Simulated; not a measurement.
# Charge state 0 of Sb_Ga in GaN (F-43m)

Aim: the structure, spin and electronic states of Sb_Ga in GaN (F-43m) with charge 0. The model is a cell of 54 host atoms with 1 Ga taken out and 1 Sb put in.

Program: an electronic-structure code. Level of theory: plane-wave PAW DFT, r2SCAN; relaxation and single points of a defect supercell. Results are calculated unless marked as measured.

## (1) The structure

The cell holds 54 atoms: 26 Ga, 27 N and 1 Sb. Its edges and angles: a = 9.542 Å, b = 9.542 Å, c = 9.542 Å, α = 60.0°, β = 60.0°, γ = 60.0°. It derives from GaN (space group F-43m). Nearest the centre at fractional (0.333, 0.667, 0.667): Sb35 at 0.00 Å, N30 at 1.95 Å, N18 at 1.95 Å, N34 at 1.95 Å, N36 at 1.95 Å, Ga33 at 3.18 Å, Ga17 at 3.18 Å, Ga29 at 3.18 Å.

Coordinates:

```xyz
54
Lattice="0.0000 6.7473 6.7473 6.7473 0.0000 6.7473 6.7473 6.7473 0.0000" Properties=species:S:1:pos:R:3 pbc="T T T"
Ga    0.0000    0.0000    0.0000
N     1.1245    1.1245    1.1245
Ga    2.2491    2.2491    0.0000
N     3.3736    3.3736    1.1245
Ga    4.4982    4.4982    0.0000
N     5.6227    5.6227    1.1245
Ga    2.2491    0.0000    2.2491
N     3.3736    1.1245    3.3736
Ga    4.4982    2.2491    2.2491
N     5.6227    3.3736    3.3736
Ga    6.7473    4.4982    2.2491
N     7.8718    5.6227    3.3736
Ga    4.4982    0.0000    4.4982
N     5.6227    1.1245    5.6227
Ga    6.7473    2.2491    4.4982
N     7.8718    3.3736    5.6227
Ga    8.9964    4.4982    4.4982
N    10.1209    5.6227    5.6227
Ga    0.0000    2.2491    2.2491
N     1.1245    3.3736    3.3736
Ga    2.2491    4.4982    2.2491
N     3.3736    5.6227    3.3736
Ga    4.4982    6.7473    2.2491
N     5.6227    7.8718    3.3736
Ga    2.2491    2.2491    4.4982
N     3.3736    3.3736    5.6227
Ga    4.4982    4.4982    4.4982
N     5.6227    5.6227    5.6227
Ga    6.7473    6.7473    4.4982
N     7.8718    7.8718    5.6227
Ga    4.4982    2.2491    6.7473
N     5.6227    3.3736    7.8718
Ga    6.7473    4.4982    6.7473
N     7.8718    5.6227    7.8718
Sb    8.9964    6.7473    6.7473
N    10.1209    7.8718    7.8718
Ga    0.0000    4.4982    4.4982
N     1.1245    5.6227    5.6227
Ga    2.2491    6.7473    4.4982
N     3.3736    7.8718    5.6227
Ga    4.4982    8.9964    4.4982
N     5.6227   10.1209    5.6227
Ga    2.2491    4.4982    6.7473
N     3.3736    5.6227    7.8718
Ga    4.4982    6.7473    6.7473
N     5.6227    7.8718    7.8718
Ga    6.7473    8.9964    6.7473
N     7.8718   10.1209    7.8718
Ga    4.4982    4.4982    8.9964
N     5.6227    5.6227   10.1209
Ga    6.7473    6.7473    8.9964
N     7.8718    7.8718   10.1209
Ga    8.9964    8.9964    8.9964
N    10.1209   10.1209   10.1209
```

Known beforehand: the electronic dielectric constant, 6.00, and the static one, 10.56, computed on the host (DFPT, PBEsol, on the r2SCAN cell), and a cell off the functional's own equilibrium shifts the ionic part.

The cell's shortest repeat is 9.5 Å.

The total moment is held at 2 μB.

## (2) Geometry, r2SCAN

Each atom starts 0.05 Å or so off its site in a random direction: a symmetric start keeps its symmetry, and would miss off-centre moves and Jahn–Teller distortions. Forces are taken on a 2×2×2 shifted mesh. The moment is locked at 2 μB to get this spin state; other moments, where tried, are runs of their own.

q0_M2.relax/input.yaml

```yaml
crystal:
  lattice:
    - [0.0, 6.74729083, 6.74729083]
    - [6.74729083, 0.0, 6.74729083]
    - [6.74729083, 6.74729083, 0.0]
  atoms:
    - { symbol: Ga, position: [0.0, 0.0, 0.0] }
    - { symbol: "N", position: [0.08333333, 0.08333333, 0.08333333] }
    - { symbol: Ga, position: [0.0, 0.0, 0.33333333] }
    - { symbol: "N", position: [0.08333333, 0.08333333, 0.41666667] }
    - { symbol: Ga, position: [0.0, 0.0, 0.66666667] }
    - { symbol: "N", position: [0.08333333, 0.08333333, 0.75] }
    - { symbol: Ga, position: [0.0, 0.33333333, 0.0] }
    - { symbol: "N", position: [0.08333333, 0.41666667, 0.08333333] }
    - { symbol: Ga, position: [0.0, 0.33333333, 0.33333333] }
    - { symbol: "N", position: [0.08333333, 0.41666667, 0.41666667] }
    - { symbol: Ga, position: [0.0, 0.33333333, 0.66666667] }
    - { symbol: "N", position: [0.08333333, 0.41666667, 0.75] }
    - { symbol: Ga, position: [0.0, 0.66666667, 0.0] }
    - { symbol: "N", position: [0.08333333, 0.75, 0.08333333] }
    - { symbol: Ga, position: [0.0, 0.66666667, 0.33333333] }
    - { symbol: "N", position: [0.08333333, 0.75, 0.41666667] }
    - { symbol: Ga, position: [0.0, 0.66666667, 0.66666667] }
    - { symbol: "N", position: [0.08333333, 0.75, 0.75] }
    - { symbol: Ga, position: [0.33333333, 0.0, 0.0] }
    - { symbol: "N", position: [0.41666667, 0.08333333, 0.08333333] }
    - { symbol: Ga, position: [0.33333333, 0.0, 0.33333333] }
    - { symbol: "N", position: [0.41666667, 0.08333333, 0.41666667] }
    - { symbol: Ga, position: [0.33333333, 0.0, 0.66666667] }
    - { symbol: "N", position: [0.41666667, 0.08333333, 0.75] }
    - { symbol: Ga, position: [0.33333333, 0.33333333, 0.0] }
    - { symbol: "N", position: [0.41666667, 0.41666667, 0.08333333] }
    - { symbol: Ga, position: [0.33333333, 0.33333333, 0.33333333] }
    - { symbol: "N", position: [0.41666667, 0.41666667, 0.41666667] }
    - { symbol: Ga, position: [0.33333333, 0.33333333, 0.66666667] }
    - { symbol: "N", position: [0.41666667, 0.41666667, 0.75] }
    - { symbol: Ga, position: [0.33333333, 0.66666667, 0.0] }
    - { symbol: "N", position: [0.41666667, 0.75, 0.08333333] }
    - { symbol: Ga, position: [0.33333333, 0.66666667, 0.33333333] }
    - { symbol: "N", position: [0.41666667, 0.75, 0.41666667] }
    - { symbol: Sb, position: [0.33333333, 0.66666667, 0.66666667] }
    - { symbol: "N", position: [0.41666667, 0.75, 0.75] }
    - { symbol: Ga, position: [0.66666667, 0.0, 0.0] }
    - { symbol: "N", position: [0.75, 0.08333333, 0.08333333] }
    - { symbol: Ga, position: [0.66666667, 0.0, 0.33333333] }
    - { symbol: "N", position: [0.75, 0.08333333, 0.41666667] }
    - { symbol: Ga, position: [0.66666667, 0.0, 0.66666667] }
    - { symbol: "N", position: [0.75, 0.08333333, 0.75] }
    - { symbol: Ga, position: [0.66666667, 0.33333333, 0.0] }
    - { symbol: "N", position: [0.75, 0.41666667, 0.08333333] }
    - { symbol: Ga, position: [0.66666667, 0.33333333, 0.33333333] }
    - { symbol: "N", position: [0.75, 0.41666667, 0.41666667] }
    - { symbol: Ga, position: [0.66666667, 0.33333333, 0.66666667] }
    - { symbol: "N", position: [0.75, 0.41666667, 0.75] }
    - { symbol: Ga, position: [0.66666667, 0.66666667, 0.0] }
    - { symbol: "N", position: [0.75, 0.75, 0.08333333] }
    - { symbol: Ga, position: [0.66666667, 0.66666667, 0.33333333] }
    - { symbol: "N", position: [0.75, 0.75, 0.41666667] }
    - { symbol: Ga, position: [0.66666667, 0.66666667, 0.66666667] }
    - { symbol: "N", position: [0.75, 0.75, 0.75] }
  host:
    repeats: [3, 3, 3]
    atoms:
      - { symbol: Ga, position: [0.0, 0.0, 0.0] }
      - { symbol: "N", position: [0.25, 0.25, 0.25] }
basis:
  ecutwfc: 500
  xc_grid: 2
hamiltonian:
  xc: r2scan
  pseudopotentials: { kind: paw, paw: { folder: soft_1 } }
kpoints:
  mp_grid: { grid: [2, 2, 2], shift: [0.5, 0.5, 0.5] }
magnetization:
  spin_polarized: true
  initial_magnetization: 2
  spin_locking: { lock_magnetization: hard }
scf:
  occupations: { method: fixed }
  max_iter: 100
output:
  forces: true
  charged_corrections:
    epsilon: 6.0
    static_epsilon: 10.56
    defect_position: [0.333333, 0.666667, 0.666667]
relax:
  f_tol: 0.02
  max_steps: 80
  random_displacement: { amplitude: 0.05, seed: 3485 }
checkpoint:
  write: "../q0_M2.relax.run"
  compress: false
  write_wavefunctions: true
  write_every: 100000
```

Run with:

```bash
dft run input.yaml --threads 4 --pin off --max-ram 15073MiB --backend cpu --events-out ev --progress --plain --runs-dir out
```

Numbers of over 12 decimals in the logs are rounded to 6 here.

The log of the run:

```text
[... repeated set-up lines and file paths are left out, and long positions are rounded to six places ...]
Warning: This run holds its total moment fixed (magnetization.spin_locking.lock_magnetization: hard) and mixes its density by anderson or broyden (scf.mixing.algorithm, typed or taken by auto). [...]
Engine: dft, aarch64-unknown-linux-gnu
Pseudopotentials: kind: paw
Pseudopotential: Ga, paw, valence charge 13, recommended cutoff 500 eV (meta_gga), soft_1/Ga.paw
Pseudopotential: N, paw, valence charge 5, recommended cutoff 500 eV (meta_gga), soft_1/N.paw
Pseudopotential: Sb, paw, valence charge 15, recommended cutoff 500 eV (meta_gga), soft_1/Sb.paw
Functional definition: r2SCAN
  parameter k0 = 0.174
  parameter k1 = 0.065
  parameter a1 = 4.9479
  exchange = r2scan_x(k0 = k0, k1 = k1, a1 = a1)
  correlation = r2scan_c
Crystal: 54 atoms, lattice volume = 614.353 Å³
Basis set: ecut = 500 eV, 15593 PW (Γ), exchange–correlation on 144×144×144 points (8 copies of the dense FFT grid, shifted against one another)
Bands: 299, of which v1, the nominal top of the filled ones, is band 244 counted from 1 (243 counted from 0)
Symmetry: 1 space group operations
k-points: 4 of 8 (time reversal used)
Non-local potential: Ga, projectors of the file, l = 0: 2, l = 1: 2, l = 2: 3, l = 3: 1
Non-local potential: N, projectors of the file, l = 0: 2, l = 1: 2, l = 2: 1
Non-local potential: Sb, projectors of the file, l = 0: 2, l = 1: 2, l = 2: 2, l = 3: 1
PAW form: soft (Blöchl's): semilocal exchange-correlation on the pseudo side does not see the compensation charge
PAW frozen core: Ga, regenerated for the run's functional (the file was generated under x = pbe(κ = 0.804, μ = 0.219515), c = pbe(β = 0.066725))
PAW frozen core: N, regenerated for the run's functional (the file was generated under x = pbe(κ = 0.804, μ = 0.219515), c = pbe(β = 0.066725))
PAW frozen core: Sb, regenerated for the run's functional (the file was generated under x = pbe(κ = 0.804, μ = 0.219515), c = pbe(β = 0.066725))
PAW one-centre angular grid: Ga, 590 points (default); XC on 160 Gauss nodes
PAW one-centre angular grid: N, 302 points (default); XC on 160 Gauss nodes
PAW one-centre angular grid: Sb, 590 points (default); XC on 160 Gauss nodes
Initial density: superposition of atomic densities (chi_scale 0.1, normalization cell, long waves kept (reshape's long-wave potential 0.08 eV rms))
Starting moments: Σ|m| = 2 μB on 54 of 54 sites
Initial wavefunctions: pseudopotential atomic-orbital guess
Functional: x = r2scan, c = r2scan; τ floored in thin density (d = 2e-4 eV/Å³)
SCF iter   1: F=—  HF=-115477.135010 eV  |F-HF|=—  |Δ(HF+E_count)|=         —  Δρ=6.04e-2 (↑5.61e-2 ↓6.04e-2)  dr2=7.37e1  dr2_τ=2.02e0  dr2_m=1.05e-1  M=2.000 μB ∫|m|=2.065 μB  β_m=1.20  ethr=3.10e-3  ⟨swp⟩=4.6  Hψ=6786  notcnv=0  defer=406
preconditioner: auto → Resta (q_TF=auto, 2.626 Å⁻¹)  ε∞=4.3  [insulator: Δε(μ)=0.248 eV  Ē_g=18.185 eV  n_scr=168 (ndim 8)  ℏωp=33.1 eV  f_vac=0.000  ε∞_Penn≈4.3]
spin=Collinear: Resta preconditioning applied to the charge; magnetization (m = ρ↑ − ρ↓) channel mixes plain (no charge-response kernel on spin).
SCF iter   2: F=—  HF=-115464.755490 eV  |F-HF|=—  |Δ(HF+E_count)|=    1.24e1  Δρ=3.71e-2 (↑3.71e-2 ↓3.60e-2)  dr2=2.53e1  dr2_τ=1.07e-1  dr2_m=1.23e-2  M=2.000 μB ∫|m|=2.106 μB  β_m=1.20  ethr=3.10e-3  ⟨swp⟩=2.1  Hψ=4547  notcnv=0  defer=411  κ⁻¹=1.0e0(r=1)
SCF iter   3: F=—  HF=-115462.538257 eV  |F-HF|=—  |Δ(HF+E_count)|=    2.22e0  Δρ=1.74e-2 (↑1.68e-2 ↓1.74e-2)  dr2=3.81e0  dr2_τ=2.35e-2  dr2_m=6.96e-3  M=2.000 μB ∫|m|=2.093 μB  β_m=1.20  ethr=3.10e-3  ⟨swp⟩=2.6  Hψ=3930  notcnv=0  defer=410  κ⁻¹=7.4e-2(r=2)
SCF iter   4: F=—  HF=-115462.501428 eV  |F-HF|=—  |Δ(HF+E_count)|=   3.68e-2  Δρ=1.00e-2 (↑1.00e-2 ↓9.65e-3)  dr2=1.29e0  dr2_τ=1.18e-2  dr2_m=9.90e-4  M=2.000 μB ∫|m|=2.070 μB  β_m=1.20  ethr=7.80e-4  ⟨swp⟩=2.1  Hψ=2330  notcnv=0  defer=423  κ⁻¹=1.0e-2(r=3)
SCF iter   5: F=—  HF=-115462.416200 eV  |F-HF|=—  |Δ(HF+E_count)|=   8.52e-2  Δρ=2.33e-3 (↑2.33e-3 ↓2.04e-3)  dr2=7.68e-2  dr2_τ=5.89e-4  dr2_m=1.90e-3  M=2.000 μB ∫|m|=2.060 μB  β_m=1.20  ethr=2.65e-4  ⟨swp⟩=2.2  Hψ=2666  notcnv=0  defer=423  κ⁻¹=6.3e-4(r=4)
SCF iter   6: F=—  HF=-115462.448462 eV  |F-HF|=—  |Δ(HF+E_count)|=   3.23e-2  Δρ=1.77e-3 (↑1.46e-3 ↓1.77e-3)  dr2=3.05e-2  dr2_τ=1.99e-4  dr2_m=3.64e-4  M=2.000 μB ∫|m|=2.063 μB  β_m=1.20  ethr=1.57e-5  ⟨swp⟩=3.0  Hψ=3932  notcnv=0  defer=424  κ⁻¹=4.9e-4(r=5)
SCF iter   7: F=—  HF=-115462.468944 eV  |F-HF|=—  |Δ(HF+E_count)|=   2.05e-2  Δρ=9.19e-4 (↑9.19e-4 ↓8.63e-4)  dr2=9.06e-3  dr2_τ=5.04e-5  dr2_m=1.06e-4  M=2.000 μB ∫|m|=2.064 μB  β_m=1.20  ethr=6.24e-6  ⟨swp⟩=2.9  Hψ=3929  notcnv=0  defer=424  κ⁻¹=4.8e-5(r=6)
SCF iter   8: F=—  HF=-115462.472707 eV  |F-HF|=—  |Δ(HF+E_count)|=   3.76e-3  Δρ=3.39e-4 (↑2.72e-4 ↓3.39e-4)  dr2=1.36e-3  dr2_τ=1.61e-5  dr2_m=3.39e-5  M=2.000 μB ∫|m|=2.063 μB  β_m=1.20  ethr=1.86e-6  ⟨swp⟩=2.0  Hψ=4320  notcnv=0  defer=424  κ⁻¹=2.6e-5(r=7)
SCF iter   9: F=—  HF=-115462.472861 eV  |F-HF|=—  |Δ(HF+E_count)|=   1.54e-4  Δρ=1.08e-4 (↑1.08e-4 ↓1.07e-4)  dr2=1.59e-4  dr2_τ=1.77e-6  dr2_m=9.24e-6  M=2.000 μB ∫|m|=2.063 μB  β_m=1.20  ethr=2.80e-7  ⟨swp⟩=2.0  Hψ=3959  notcnv=0  defer=424  κ⁻¹=4.7e-6(r=8)
[...]
relax step  11: F+E_penalty+E_count = -115465.01410789 eV  Δ(F+E_penalty+E_count) = -1.111e-2 eV  max|allowed force component| = 1.510e-1 eV/Å  Δτ_max = 0.0247 Å  (12 SCF iters, accepted)
relax step  12: F+E_penalty+E_count = -115465.01182279 eV  Δ(F+E_penalty+E_count) = +2.285e-3 eV  max|allowed force component| = 2.614e-1 eV/Å  Δτ_max = 0.0975 Å  (8 SCF iters, dr2 threshold 1.71e-5 eV, rejected (line search))
relax step  13: F+E_penalty+E_count = -115465.02913719 eV  Δ(F+E_penalty+E_count) = -1.503e-2 eV  max|allowed force component| = 5.971e-2 eV/Å  Δτ_max = 0.0487 Å  (11 SCF iters, accepted)
relax step  14: F+E_penalty+E_count = -115465.03069345 eV  Δ(F+E_penalty+E_count) = -1.556e-3 eV  max|allowed force component| = 2.194e-2 eV/Å  Δτ_max = 0.0129 Å  (8 SCF iters, dr2 threshold 5.58e-7 eV, accepted)
[...]
relax step  15: F+E_penalty+E_count = -115465.03079577 eV  Δ(F+E_penalty+E_count) = -1.023e-4 eV  max|allowed force component| = 1.037e-2 eV/Å  Δτ_max = 0.0036 Å  (7 SCF iters, accepted)
NSCF: frozen V_eff on 4 k-points
the band table was solved once a step of the walk had ended and its energy, with any forces and stress, was formed, with the checks that follow a solve (9289 applications of the Hamiltonian). They found nothing against the state; [...]
iter 1 solved again at ethr=1.37e-11 eV; its pass at ethr=3.10e-3 eV (dr2=6.66e-8 eV) is discarded
SCF iter   1: F=—  HF=-115465.030796 eV  |F-HF|=—  |Δ(HF+E_count)|=         —  Δρ=2.19e-6 (↑2.19e-6 ↓1.98e-6)  dr2=6.66e-8  dr2_τ=4.44e-10  dr2_m=9.35e-10  M=2.000 μB ∫|m|=2.167 μB  β_m=1.20  ethr=1.37e-11  ⟨swp⟩=1.0  Hψ=6640  notcnv=0
SCF iter   2: F=-115465.030796 eV  HF=-115465.030796 eV  |F-HF|=7.70e-9  |Δ(HF+E_count)|=   7.58e-9  Δρ=1.45e-6 (↑1.43e-6 ↓1.45e-6)  dr2=3.46e-8  dr2_τ=1.49e-10  dr2_m=5.34e-11  M=2.000 μB ∫|m|=2.167 μB  ethr=1.36e-11  ⟨swp⟩=3.0  Hψ=6125  notcnv=0
SCF 16 converged in 2 iterations: F = -115465.030796 eV  dr2 = 3.46e-8
NSCF: frozen V_eff on 4 k-points
the band table was solved once a step of the walk had ended and its energy, with any forces and stress, was formed, with the checks that follow a solve (7194 applications of the Hamiltonian). They found nothing against the state; [...]
SCF converged after 2 iterations
Stability not checked: this state was not tested for a lower state beside it, because the mixer in use, unlike msr1, does not test its closes by its own steps (another_mixer; see scf.mixing.algorithm and scf.lower_state_search)
Magnetization: 2.0000 μB (245.0000 up, 243.0000 down)
Absolute magnetization: 2.1737 μB (∫|ρ↑−ρ↓|, with the PAW one-centre terms)
Spin contamination: 0.0107 ħ² per cell (⟨S²⟩ above its minimum at these occupations)
Per-site moments (μB) at R_I (Å): [(0.000835855, 0.801092), (0.0029493, 0.801139), (0.000892832, 0.800858), [... 51 left out ...]
Free energy (F): -115465.030796 eV
Harris-Foulkes:  -115465.030796 eV  (|F-HF|=7.70e-9)
Internal energy: -115465.030796 eV  (E = F + TS)
E sigma→0 (E₀):  -115465.030796 eV
Fermi energy:    12.511244 (↑ 12.827586, ↓ 9.632792) eV
--- Per-component energies (eV) ---
  E_band       = -423.288124
  E_kinetic    = 6559.253706
  E_local      = -38027.013658  (includes V_loc(G=0)·N_el)
  E_nonlocal   = -949.056236
  E_hartree    = 23880.005481
  E_xc         = -3166.753680
  E_vxc        = -3826.345932  (∫ρ·V_xc dr)
  E_paw        = -60376.488911  (= ΣΔE_a)
  E_vpaw       = -12149.366221  (= ΣTr[D̂ρ^β])
  E_aug_tail   = 0.000507  (compensation charges beyond the density's cutoff)
  E_vtau       = 209.229226  (kinetic-family band-sum trace: ∫τ·v_τ [+ j·A + Jᵃ·Aᵃ] dr)
  E_ewald      = -43367.706114
  E_core_change = -17.271892  (= ΣΔE_core)
  E_smearing   = -0.000000  (= −TS)
  E_closure    = 0.000000  (closes the sum)
  Σ components = -115465.030796   (vs F -115465.030796, Δ=0.00e0)
--- Forces (eV/Å), atoms counted from 1 ---
  atom   1  Ga     0.00002014    -0.00093103     0.00064245
  atom   2  N      0.00015277    -0.00035840    -0.00133516
  [... 14 atoms left out ...]
  atom  17  Ga     0.00263188     0.00078403     0.00142690
  atom  18  N     -0.00736469     0.00948896    -0.00706797
  [... 6 atoms left out ...]
  atom  25  Ga    -0.00033988    -0.00295805     0.00313470
  [... 3 atoms left out ...]
  atom  29  Ga     0.00066226     0.00029909     0.00281569
  atom  30  N      0.00313965    -0.00217760    -0.00177825
  [... 2 atoms left out ...]
  atom  33  Ga    -0.00245809     0.00008214     0.00273121
  atom  34  N     -0.00256539    -0.00003524    -0.00590727
  atom  35  Sb     0.01035812    -0.00496477    -0.00038470
  atom  36  N      0.00026664     0.00413051    -0.00686951
  [... 10 atoms left out ...]
  atom  47  Ga    -0.00002303    -0.00028042    -0.00118269
  [... 7 atoms left out ...]
  max |Σ_I F_I| component: 1.05e-3 eV/Å
--- Band table (eV; the first three rows and the last of 8) ---
  k-point 0 ↑: bands = ["-19.3036", "-19.2880", "-19.2115", "-19.1776", [... 291 left out ...] "19.2521", "19.5222", "19.6211", "19.7911"]
  k-point 1 ↑: bands = ["-19.3036", "-19.2880", "-19.2115", "-19.1776", [... 291 left out ...] "19.0817", "19.3675", "19.3854", "19.5138"]
  [... further k-points left out ...]
--- Relaxed structure (15 steps of the walk, 13 accepted, 0 SCFs on fresh bases) ---
  F+E_penalty+E_count = -115465.03079577 eV   max|allowed force component| = 1.037e-2 eV/Å
  atoms:
    - { symbol: Ga, position: [-0.000229, 0.001452, -0.000756] }
    - { symbol: N, position: [0.083077, 0.083788, 0.083263] }
    [... 14 atoms left out ...]
    - { symbol: Ga, position: [-0.004174, 0.666845, 0.664536] }
    - { symbol: N, position: [0.045986, 0.768076, 0.759723] }
    [... 6 atoms left out ...]
    - { symbol: Ga, position: [0.333216, 0.329338, 0.006281] }
    [... 3 atoms left out ...]
    - { symbol: Ga, position: [0.333062, 0.329562, 0.664542] }
    - { symbol: N, position: [0.434289, 0.379635, 0.759794] }
    [... 2 atoms left out ...]
    - { symbol: Ga, position: [0.332584, 0.666394, 0.336316] }
    - { symbol: N, position: [0.422592, 0.756398, 0.409778] }
    - { symbol: Sb, position: [0.314437, 0.648055, 0.684661] }
    - { symbol: N, position: [0.422498, 0.756315, 0.744616] }
    [... 10 atoms left out ...]
    - { symbol: Ga, position: [0.676717, 0.327437, 0.664650] }
    [... 7 atoms left out ...]
```

Wall time 27 min (4 threads of Arm Neoverse V2, shared host); peak memory 6.2 GiB.

The steps of the relaxation:

```csv
step,energy less that of the first step (eV),largest force component (eV/Å)
1,0.0000,2.7623
2,-1.8981,1.3683
3,-2.3103,0.8093
4,-2.4785,0.3187
5,-2.5044,0.2027
6,-2.5127,0.0505
7,-2.5160,0.0681
8,-2.5189,0.0690
9,-2.5298,0.1744
10,-2.4549,0.5321
11,-2.5409,0.1510
12,-2.5386,0.2614
13,-2.5560,0.0597
14,-2.5575,0.0219
15,-2.5576,0.0104
```

Relaxation steps 10, 12 were tried and not accepted.

The atoms that moved most (Å, from the sites as typed, ahead of the random displacement, the mean shift of all atoms taken out):

```csv
atom,dx,dy,dz,length
N30,-0.185,0.187,-0.128,0.292
N18,0.186,-0.185,-0.127,0.291
Sb35,-0.006,-0.005,-0.250,0.250
N34,-0.005,-0.005,0.086,0.087
N36,0.005,0.005,0.085,0.086
Ga47,-0.055,0.056,0.031,0.084
Ga5,0.056,-0.055,0.031,0.084
Ga25,0.014,0.043,-0.024,0.051
```

The largest force component ends at 0.0104 eV/Å, within the tolerance of 0.02 eV/Å. The energy fell by 2.56 eV, counted from the randomly displaced start.

Neighbours of Sb35 at the end:

```csv
atom,distance (Å)
N30,2.106
N18,2.107
N34,2.159
N36,2.169
Ga29,3.052
Ga17,3.052
Ga25,3.061
Ga13,3.062
```

(Continued in part 2 of 2.)

[Logs are printed without paths, hosts, clocks, repeated set-up lines and the standing remarks that a program may print on its own settings, such as how far it seeks lower states.]

[Hosts, paths, dates, database ids (printed as entryN), source tags and the programs' standing remarks are cut or masked in the printed files.]

[A defect's name tells the site on which it was built; relaxed atoms can leave that site.]

[For some hosts the program warned that the k-mesh of the response run may be too coarse for force constants and the static dielectric constant; such warnings are not shown here.]
